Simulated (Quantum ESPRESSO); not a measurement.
# Carriers in BaO2, part 4 of 5

Aim: where do the bands of BaO2 have their extrema, how heavy are electrons and holes, and what Seebeck coefficient follows?

Quantum ESPRESSO 7.5; DFT LDA, scalar-relativistic, plane waves, GBRV ultrasoft pseudopotentials.

So far, gap on the ground-state mesh (eV): step 2 (a first look on a coarse mesh) 2.28; step 3 (relaxation) 1.66. The relaxed cell has a, b, c = 3.909, 6.816, 3.460 Å (conventional setting).

### Step 5. Band mesh and path

A mesh of 12×12×12 points at fixed density shows where the extrema lie and feeds the interpolation.

Input file nscf.in:

```
 &control
  verbosity = 'high'
    calculation='nscf',
    prefix='x',
    outdir='./tmp',
    pseudo_dir='./pseudo',
 /
 &system
  nbnd = 20
    ibrav=0,
    nat=3,
    ntyp=2,
    ecutwfc=45.0,
    ecutrho=270.0,
    occupations='fixed',
 /
 &electrons
  diago_full_acc = .true.
  diago_thr_init = 1.0d-9
    conv_thr=1.0d-12,
    mixing_beta=0.7,
    electron_maxstep=100,
 /
ATOMIC_SPECIES
 Ba    137.3270  Ba.upf
 O      15.9990  O.upf
CELL_PARAMETERS angstrom
     1.954274262   -3.408227219    0.000000000
     1.954274262    3.408227219    0.000000000
     0.000000000    0.000000000    3.460118279
ATOMIC_POSITIONS crystal
 Ba     0.000000000   0.000000000   0.000000000
 O      0.391342786   0.608657214   0.500000000
 O      0.608657214   0.391342786   0.500000000
K_POINTS automatic
 12 12 12 0 0 0
```

Launch:

```
$ OMP_NUM_THREADS=1 mpirun -n 4 pw.x -nk 4 -in nscf.in > nscf.out
```

The log of the run:

```text
[banner, memory and clock lines left out]
Program PWSCF v.7.5

     Atomic positions and unit cell read from directory:
     ./tmp/x.save/

     Message from routine setup:
     using ibrav=0 with symmetry is DISCOURAGED, use correct ibrav instead

     G-vector sticks info

     bravais-lattice index     =            0
     lattice parameter (alat)  =       7.4243  a.u.
     unit-cell volume          =     311.0510 (a.u.)^3
     number of atoms/cell      =            3
     number of atomic types    =            2
     number of electrons       =        22.00
     number of Kohn-Sham states=           20
     kinetic-energy cutoff     =      45.0000  Ry
     charge density cutoff     =     270.0000  Ry
     Exchange-correlation= SLA  PZ   NOGX NOGC
                           (   1   1   0   0   0   0   0)

     celldm(1)=   7.424291  celldm(2)=   0.000000  celldm(3)=   0.000000
     celldm(4)=   0.000000  celldm(5)=   0.000000  celldm(6)=   0.000000

     crystal axes: (cart. coord. in units of alat)
               a(1) = (   0.497427  -0.867506   0.000000 )
               a(2) = (   0.497427   0.867506   0.000000 )
               a(3) = (   0.000000   0.000000   0.880714 )

     reciprocal axes: (cart. coord. in units 2 pi/alat)
               b(1) = (  1.005173 -0.576365  0.000000 )
               b(2) = (  1.005173  0.576365 -0.000000 )
               b(3) = ( -0.000000  0.000000  1.135443 )

     PseudoPot. # 1 for Ba read from file:
     ./pseudo/Ba.upf
     Pseudo is Ultrasoft + core correction, Zval = 10.0
     Using radial grid of  907 points,  7 beta functions with:
                l(1) =   0
                l(2) =   0
                l(3) =   1
                l(4) =   1
                l(5) =   2
                l(6) =   2
                l(7) =   3
     Q(r) pseudized with  6 coefficients,  rinner =    1.700   1.700   1.700
                                                       1.700   1.700   1.700
                                                       1.700

     PseudoPot. # 2 for O  read from file:
     ./pseudo/O.upf
     Pseudo is Ultrasoft + core correction, Zval =  6.0
     Using radial grid of  737 points,  5 beta functions with:
                l(1) =   0
                l(2) =   0
                l(3) =   1
                l(4) =   1
                l(5) =   2
     Q(r) pseudized with  8 coefficients,  rinner =    0.900   0.900   0.900
                                                       0.900   0.900

     atomic species   valence    mass     pseudopotential
     Ba               10.00   137.32700     Ba( 1.00)
     O                 6.00    15.99900     O ( 1.00)

      8 Sym. Ops., with inversion, found

   Cartesian axes

     site n.     atom                  positions (alat units)
         1        Ba     tau(   1) = (   0.0000000   0.0000000   0.0000000  )
         2        O      tau(   2) = (   0.4974270   0.1885215   0.4403569  )
         3        O      tau(   3) = (   0.4974270  -0.1885215   0.4403569  )

   Crystallographic axes

     site n.     atom                  positions (cryst. coord.)
         1        Ba     tau(   1) = (  0.0000000  0.0000000  0.0000000  )
         2        O      tau(   2) = (  0.3913428  0.6086572  0.5000000  )
         3        O      tau(   3) = (  0.6086572  0.3913428  0.5000000  )

     number of k points=   301
                       cart. coord. in units 2pi/alat
        k(    1) = (   0.0000000   0.0000000   0.0000000), wk =   0.0011574
        k(    2) = (   0.0000000   0.0000000   0.0946202), wk =   0.0023148
        k(    3) = (   0.0000000   0.0000000   0.1892404), wk =   0.0023148
        k(    4) = (   0.0000000   0.0000000   0.2838607), wk =   0.0023148
        k(    5) = (   0.0000000   0.0000000   0.3784809), wk =   0.0023148
        k(    6) = (   0.0000000   0.0000000   0.4731011), wk =   0.0023148
        [...]

                       cryst. coord.
        k(    1) = (   0.0000000   0.0000000   0.0000000), wk =   0.0011574
        k(    2) = (   0.0000000   0.0000000   0.0833333), wk =   0.0023148
        k(    3) = (   0.0000000   0.0000000   0.1666667), wk =   0.0023148
        k(    4) = (   0.0000000   0.0000000   0.2500000), wk =   0.0023148
        k(    5) = (   0.0000000   0.0000000   0.3333333), wk =   0.0023148
        k(    6) = (   0.0000000   0.0000000   0.4166667), wk =   0.0023148
        [...]

     Dense  grid:    23345 G-vectors     FFT dimensions: (  40,  40,  36)

     Smooth grid:    12655 G-vectors     FFT dimensions: (  32,  32,  27)

     Dynamical RAM for                 wfc:       0.48 MB

     Dynamical RAM for     wfc (w. buffer):       0.48 MB

     Dynamical RAM for           str. fact:       0.71 MB

     Dynamical RAM for           local pot:       0.00 MB

     Dynamical RAM for          nlocal pot:       1.23 MB

     Dynamical RAM for                qrad:       4.93 MB

     Dynamical RAM for          rho,v,vnew:       2.39 MB

     Dynamical RAM for           G-vectors:       1.43 MB

     Dynamical RAM for          h,s,v(r/c):       0.07 MB

     Dynamical RAM for          <psi|beta>:       0.02 MB

     Dynamical RAM for                 psi:       0.97 MB

     Dynamical RAM for                hpsi:       0.97 MB

     Dynamical RAM for                spsi:       0.97 MB

     Dynamical RAM for      wfcinit/wfcrot:       0.98 MB

     Dynamical RAM for           addusdens:      31.79 MB

     Check: negative core charge=   -0.000002

     The potential is recalculated from file :
     ./tmp/x.save/charge-density

     negative rho (up, down):  8.786E-02 0.000E+00
     Starting wfcs are   21 randomized atomic wfcs

     Band Structure Calculation
     Davidson diagonalization with overlap

     Computing kpt #:     1  of    76 on this pool

     Computing kpt #:     2  of    76 on this pool

     Computing kpt #:     3  of    76 on this pool

     Computing kpt #:     4  of    76 on this pool

     Computing kpt #:     5  of    76 on this pool

     Computing kpt #:     6  of    76 on this pool

     Computing kpt #:     7  of    76 on this pool

     Computing kpt #:     8  of    76 on this pool

     Computing kpt #:     9  of    76 on this pool

     Computing kpt #:    10  of    76 on this pool

     Computing kpt #:    11  of    76 on this pool

     Computing kpt #:    12  of    76 on this pool

     Computing kpt #:    13  of    76 on this pool

     Computing kpt #:    14  of    76 on this pool

     Computing kpt #:    15  of    76 on this pool

     Computing kpt #:    16  of    76 on this pool

[...]
Computing kpt #:    69  of    76 on this pool

     Computing kpt #:    70  of    76 on this pool

     Computing kpt #:    71  of    76 on this pool

     Computing kpt #:    72  of    76 on this pool

     Computing kpt #:    73  of    76 on this pool

     Computing kpt #:    74  of    76 on this pool

     Computing kpt #:    75  of    76 on this pool

     Computing kpt #:    76  of    76 on this pool

     ethr =  1.00E-09,  avg # of iterations = 42.9

     End of band structure calculation

          k = 0.0000 0.0000 0.0000 (  1583 PWs)   bands (ev):

   -16.9615 -11.0980  -4.2642  -1.7710  -1.3411  -1.2826   3.0427   6.0030
     6.5068   7.7403   9.5166  11.3466  14.3918  14.5263  15.7522  16.2290
    17.9174  18.0050  18.7079  18.7337

          k = 0.0000 0.0000 0.0946 (  1582 PWs)   bands (ev):

   -16.9354 -11.1298  -4.2538  -1.7352  -1.4159  -1.2747   3.0646   5.8656
     6.3898   7.7713   9.4654  11.5841  14.3139  14.5481  15.9644  16.1024
    18.0174  18.0705  18.1488  18.9330

          k = 0.0000 0.0000 0.1892 (  1588 PWs)   bands (ev):

   -16.8621 -11.2198  -4.2251  -1.6337  -1.6058  -1.2531   3.1250   5.5120
     6.0753   7.8583   9.3314  12.2131  14.0832  14.5659  15.7774  16.6258
    17.6304  18.2516  18.2786  18.9042

          k = 0.0000 0.0000 0.2839 (  1580 PWs)   bands (ev):

   -16.7572 -11.3503  -4.1853  -1.8350  -1.4858  -1.2236   3.2114   5.0667
     5.6541   7.9839   9.1609  12.9453  13.7371  14.7060  15.3661  17.2606
    17.6081  18.4866  18.6101  18.8716

     [... levels at further points cut ...]
          k =-1.0052 0.0000-0.5677 (  1588 PWs)   bands (ev):

   -16.3920 -11.3528  -5.0836  -2.3377  -2.2704  -1.3935   4.0344   4.3850
     4.8968   8.8800   9.6911  12.1590  16.1136  16.2162  18.3734  18.4883
    18.5875  18.6059  19.2201  19.2495

     highest occupied, lowest unoccupied level (ev):     9.6911   11.3466

     XML data file, pseudopotentials, collected wavefunctions
```

It took 25 s on 4 MPI ranks of Arm Neoverse V1, shared host; peak memory 0.08 GiB.

Numbers from this step:

```yaml
gap_on_the_band_mesh: 1.656 eV
```

### Step 6. Bands along a path

The levels are followed along a path through the zone.

A path through the symmetry points, for the eye.

bands.in, as its differences from nscf.in of step 5:

```diff
@@ -2,3 +2,3 @@
   verbosity = 'high'
-    calculation='nscf',
+    calculation='bands',
     prefix='x',
@@ -34,3 +34,12 @@
  O      0.608657214   0.391342786   0.500000000
-K_POINTS automatic
- 12 12 12 0 0 0
+K_POINTS crystal
+ 92
+   0.000000000  0.000000000  0.000000000 1
+  -0.062500000  0.062500000  0.000000000 1
+  -0.125000000  0.125000000  0.000000000 1
+  -0.187500000  0.187500000  0.000000000 1
+  -0.250000000  0.250000000  0.000000000 1
+  -0.312500000  0.312500000  0.000000000 1
+  -0.375000000  0.375000000  0.000000000 1
+  -0.437500000  0.437500000  0.000000000 1
+      [... 84 more points cut here ...]
```

Launch:

```
$ OMP_NUM_THREADS=1 mpirun -n 4 pw.x -nk 4 -in bands.in > bands.out
```

The log of the run:

```text
[banner, memory and clock lines left out]
Program PWSCF v.7.5

     Atomic positions and unit cell read from directory:
     ./tmp/x.save/

     Message from routine setup:
     using ibrav=0 with symmetry is DISCOURAGED, use correct ibrav instead

     G-vector sticks info

     bravais-lattice index     =            0
     lattice parameter (alat)  =       7.4243  a.u.
     unit-cell volume          =     311.0510 (a.u.)^3
     number of atoms/cell      =            3
     number of atomic types    =            2
     number of electrons       =        22.00
     number of Kohn-Sham states=           20
     kinetic-energy cutoff     =      45.0000  Ry
     charge density cutoff     =     270.0000  Ry
     Exchange-correlation= SLA  PZ   NOGX NOGC
                           (   1   1   0   0   0   0   0)

     celldm(1)=   7.424291  celldm(2)=   0.000000  celldm(3)=   0.000000
     celldm(4)=   0.000000  celldm(5)=   0.000000  celldm(6)=   0.000000

     crystal axes: (cart. coord. in units of alat)
               a(1) = (   0.497427  -0.867506   0.000000 )
               a(2) = (   0.497427   0.867506   0.000000 )
               a(3) = (   0.000000   0.000000   0.880714 )

     reciprocal axes: (cart. coord. in units 2 pi/alat)
               b(1) = (  1.005173 -0.576365  0.000000 )
               b(2) = (  1.005173  0.576365 -0.000000 )
               b(3) = ( -0.000000  0.000000  1.135443 )

     PseudoPot. # 1 for Ba read from file:
     ./pseudo/Ba.upf
     Pseudo is Ultrasoft + core correction, Zval = 10.0
     Using radial grid of  907 points,  7 beta functions with:
                l(1) =   0
                l(2) =   0
                l(3) =   1
                l(4) =   1
                l(5) =   2
                l(6) =   2
                l(7) =   3
     Q(r) pseudized with  6 coefficients,  rinner =    1.700   1.700   1.700
                                                       1.700   1.700   1.700
                                                       1.700

     PseudoPot. # 2 for O  read from file:
     ./pseudo/O.upf
     Pseudo is Ultrasoft + core correction, Zval =  6.0
     Using radial grid of  737 points,  5 beta functions with:
                l(1) =   0
                l(2) =   0
                l(3) =   1
                l(4) =   1
                l(5) =   2
     Q(r) pseudized with  8 coefficients,  rinner =    0.900   0.900   0.900
                                                       0.900   0.900

     atomic species   valence    mass     pseudopotential
     Ba               10.00   137.32700     Ba( 1.00)
     O                 6.00    15.99900     O ( 1.00)

      8 Sym. Ops., with inversion, found

   Cartesian axes

     site n.     atom                  positions (alat units)
         1        Ba     tau(   1) = (   0.0000000   0.0000000   0.0000000  )
         2        O      tau(   2) = (   0.4974270   0.1885215   0.4403569  )
         3        O      tau(   3) = (   0.4974270  -0.1885215   0.4403569  )

   Crystallographic axes

     site n.     atom                  positions (cryst. coord.)
         1        Ba     tau(   1) = (  0.0000000  0.0000000  0.0000000  )
         2        O      tau(   2) = (  0.3913428  0.6086572  0.5000000  )
         3        O      tau(   3) = (  0.6086572  0.3913428  0.5000000  )

     number of k points=    92
                       cart. coord. in units 2pi/alat
        k(    1) = (   0.0000000   0.0000000   0.0000000), wk =   0.0217391
        k(    2) = (   0.0000000   0.0720456   0.0000000), wk =   0.0217391
        k(    3) = (   0.0000000   0.1440913   0.0000000), wk =   0.0217391
        k(    4) = (   0.0000000   0.2161369   0.0000000), wk =   0.0217391
        k(    5) = (   0.0000000   0.2881825   0.0000000), wk =   0.0217391
        k(    6) = (   0.0000000   0.3602281   0.0000000), wk =   0.0217391
        [...]

                       cryst. coord.
        k(    1) = (   0.0000000   0.0000000   0.0000000), wk =   0.0217391
        k(    2) = (  -0.0625000   0.0625000   0.0000000), wk =   0.0217391
        k(    3) = (  -0.1250000   0.1250000   0.0000000), wk =   0.0217391
        k(    4) = (  -0.1875000   0.1875000   0.0000000), wk =   0.0217391
        k(    5) = (  -0.2500000   0.2500000   0.0000000), wk =   0.0217391
        k(    6) = (  -0.3125000   0.3125000   0.0000000), wk =   0.0217391
        [...]

     Dense  grid:    23345 G-vectors     FFT dimensions: (  40,  40,  36)

     Smooth grid:    12655 G-vectors     FFT dimensions: (  32,  32,  27)

     Dynamical RAM for                 wfc:       0.48 MB

     Dynamical RAM for     wfc (w. buffer):       0.48 MB

     Dynamical RAM for           str. fact:       0.71 MB

     Dynamical RAM for           local pot:       0.00 MB

     Dynamical RAM for          nlocal pot:       1.23 MB

     Dynamical RAM for                qrad:       4.93 MB

     Dynamical RAM for          rho,v,vnew:       2.39 MB

     Dynamical RAM for           G-vectors:       1.43 MB

     Dynamical RAM for          h,s,v(r/c):       0.07 MB

     Dynamical RAM for          <psi|beta>:       0.02 MB

     Dynamical RAM for                 psi:       0.97 MB

     Dynamical RAM for                hpsi:       0.97 MB

     Dynamical RAM for                spsi:       0.97 MB

     Dynamical RAM for      wfcinit/wfcrot:       0.98 MB

     Dynamical RAM for           addusdens:      31.79 MB

     Check: negative core charge=   -0.000002

     The potential is recalculated from file :
     ./tmp/x.save/charge-density

     negative rho (up, down):  8.786E-02 0.000E+00
     Starting wfcs are   21 randomized atomic wfcs

     Band Structure Calculation
     Davidson diagonalization with overlap

     Computing kpt #:     1  of    23 on this pool

     Computing kpt #:     2  of    23 on this pool

     Computing kpt #:     3  of    23 on this pool

     Computing kpt #:     4  of    23 on this pool

     Computing kpt #:     5  of    23 on this pool

     Computing kpt #:     6  of    23 on this pool

     Computing kpt #:     7  of    23 on this pool

     Computing kpt #:     8  of    23 on this pool

     Computing kpt #:     9  of    23 on this pool

     Computing kpt #:    10  of    23 on this pool

     Computing kpt #:    11  of    23 on this pool

     Computing kpt #:    12  of    23 on this pool

     Computing kpt #:    13  of    23 on this pool

     Computing kpt #:    14  of    23 on this pool

     Computing kpt #:    15  of    23 on this pool

     Computing kpt #:    16  of    23 on this pool

     Computing kpt #:    17  of    23 on this pool

     Computing kpt #:    18  of    23 on this pool

     Computing kpt #:    19  of    23 on this pool

     Computing kpt #:    20  of    23 on this pool

     Computing kpt #:    21  of    23 on this pool

     Computing kpt #:    22  of    23 on this pool

     Computing kpt #:    23  of    23 on this pool

     ethr =  1.00E-09,  avg # of iterations = 38.0

     End of band structure calculation

          k = 0.0000 0.0000 0.0000 (  1583 PWs)   bands (ev):

   -16.9615 -11.0980  -4.2642  -1.7710  -1.3411  -1.2826   3.0427   6.0030
     6.5068   7.7403   9.5166  11.3466  14.3918  14.5263  15.7522  16.2290
    17.9174  18.0050  18.7079  18.7337

          k = 0.0000 0.0720 0.0000 (  1579 PWs)   bands (ev):

   -16.9543 -11.0956  -4.3204  -1.7848  -1.3323  -1.3131   3.1476   5.9993
     6.4629   7.8260   9.4851  11.3943  13.8158  15.1433  15.6828  16.2752
    17.8789  18.0808  18.5418  18.6790

          k = 0.0000 0.1441 0.0000 (  1578 PWs)   bands (ev):

   -16.9338 -11.0883  -4.4829  -1.8236  -1.3787  -1.3071   3.4235   5.9901
     6.3597   8.0492   9.3925  11.5091  13.3192  15.4324  15.8507  16.4114
    17.7794  18.2237  18.3007  18.6625

          k = 0.0000 0.2161 0.0000 (  1582 PWs)   bands (ev):

   -16.9028 -11.0762  -4.7299  -1.8805  -1.4329  -1.2689   3.7825   5.9798
     6.2402   8.3509   9.2466  11.6012  13.0841  15.2008  16.3481  16.6304
    17.6503  18.1108  18.2802  18.8300

     [... levels at further points cut ...]
          k = 0.0000 0.5764 0.5677 (  1588 PWs)   bands (ev):

   -16.3920 -11.3528  -5.0836  -2.3377  -2.2704  -1.3935   4.0344   4.3850
     4.8968   8.8800   9.6911  12.1590  16.1136  16.2162  18.3734  18.4883
    18.5875  18.6059  19.2201  19.2495

     XML data file, pseudopotentials, collected wavefunctions
```

The job ended after 7.7 s (4 MPI ranks; peak memory 0.08 GiB; 31 s of CPU time).

Electronic bands along the path, in eV, zero at the Fermi or highest occupied level of the dense run; v1 is the highest filled band, c1 the lowest empty one:

```tsv
point	v4	v3	v2	v1	c1	c2	c3	c4
Γ	-3.69	-3.18	-1.95	-0.17	1.66	4.70	4.83	6.06
halfway	-3.72	-3.56	-1.01	-0.63	1.91	3.47	5.26	6.93
Y	-3.78	-3.69	-1.17	-0.19	2.26	3.57	4.83	7.54
halfway	-4.04	-3.97	-1.08	-0.23	2.71	3.68	5.26	7.11
C0	-4.48	-4.40	-0.85	-0.34	3.81	3.95	5.51	5.83
jump to Σ0	-4.48	-4.40	-0.85	-0.34	3.81	3.95	5.51	5.83
halfway	-4.44	-4.21	-1.12	-0.34	3.18	4.60	5.05	5.42
Γ	-3.69	-3.18	-1.95	-0.17	1.66	4.70	4.83	6.06
halfway	-4.62	-4.04	-1.71	-0.53	3.25	4.05	5.01	5.67
Z	-5.47	-4.87	-1.43	-0.83	3.31	3.64	4.91	6.95
halfway	-3.85	-3.48	-1.79	-1.59	4.00	4.45	6.21	7.04
A0	-3.82	-3.74	-1.44	-1.21	3.64	6.49	7.08	7.14
jump to E0	-3.82	-3.74	-1.44	-1.21	3.64	6.49	7.08	7.14
halfway	-4.76	-4.73	-1.01	-0.47	2.94	6.60	6.70	8.00
T	-5.31	-4.79	-0.81	0.00	2.47	6.42	6.53	8.68
halfway	-4.73	-4.58	-1.05	-0.10	3.12	4.25	6.77	6.85
Y	-3.78	-3.69	-1.17	-0.19	2.26	3.57	4.83	7.54
jump to Γ	-3.69	-3.18	-1.95	-0.17	1.66	4.70	4.83	6.06
halfway	-4.21	-4.04	-1.22	-0.34	2.72	3.63	5.35	6.71
S	-4.94	-4.73	-0.51	-0.39	2.63	3.90	5.68	7.52
halfway	-3.98	-3.88	-1.42	-0.78	3.52	4.92	6.80	6.89
R	-3.26	-3.20	-2.10	-1.16	4.17	5.47	6.43	6.72
halfway	-4.28	-4.06	-1.53	-1.41	4.03	4.61	6.16	6.58
Z	-5.47	-4.87	-1.43	-0.83	3.31	3.64	4.91	6.95
halfway	-5.32	-5.26	-1.08	-0.67	4.21	5.06	5.79	6.18
T	-5.31	-4.79	-0.81	0.00	2.47	6.42	6.53	8.68
```

The electronic bands as a text plot (rows in eV, shown from -6.6 to 6.3 only; labels by their first letter):

```
    6.1 |++      +    ++++ +   +  +    + +  ++    +           +++
    5.5 |+++    ++++++    +   +  +        +  +++++   ++  ++  +
    5.0 |   ++++   +++++++++++  +       +  ++      ++  ++  ++++
    4.4 |         ++++++++                  +     +   ++++    +
    3.9 |++ ++ +++++      +++++++++          ++ ++  ++   +++++
    3.3 |  +  +     +     +++++    ++    +++   +   +      +++
    2.8 |       +    +   +           + ++ +   +++++            ++
    2.3 |    +++      +               +    + +
    1.7 |++++          ++                   +
    1.2 |
    0.6 |
    0.1 |                            ******                     *
   -0.4 |******************         *      ********           **
   -1.0 |  **********      ****    *********  *   *****   *******
   -1.5 | *          **   **********         *     **  ******
   -2.1 |*             ***      *           *        ***
   -2.6 |
   -3.1 |**            **       ***         *        **
   -3.7 |*******     *****     ** *        ***     **  **
   -4.2 |       ** ***   **   **   **    **  **    *     *
   -4.8 |    **   **      *****     ********   ****      ****   *
   -5.3 |  **  **          ***    *******                 *******
   -5.8 |        **            ***    *        ***********   ** *
   -6.4 |**        ************             ***           ***
         Γ    Y C|Σ    Γ    Z     A|E T   Y|Γ   S     R    Z    T
```

The path shows an indirect gap of 1.66 eV (valence top at T, conduction bottom at Γ). The least direct gap is 1.83 eV.

(Part 4 of 5 ends here.)

[Launcher and loader lines and one remark on files are left out of these logs.]

[Logs are printed without paths, hosts, clocks, repeated set-up lines and the standing remarks that a program may print on its own settings, such as how far it seeks lower states.]

[Hosts, paths, dates, database ids (printed as entryN), source tags and the programs' standing remarks are cut or masked in the printed files.]
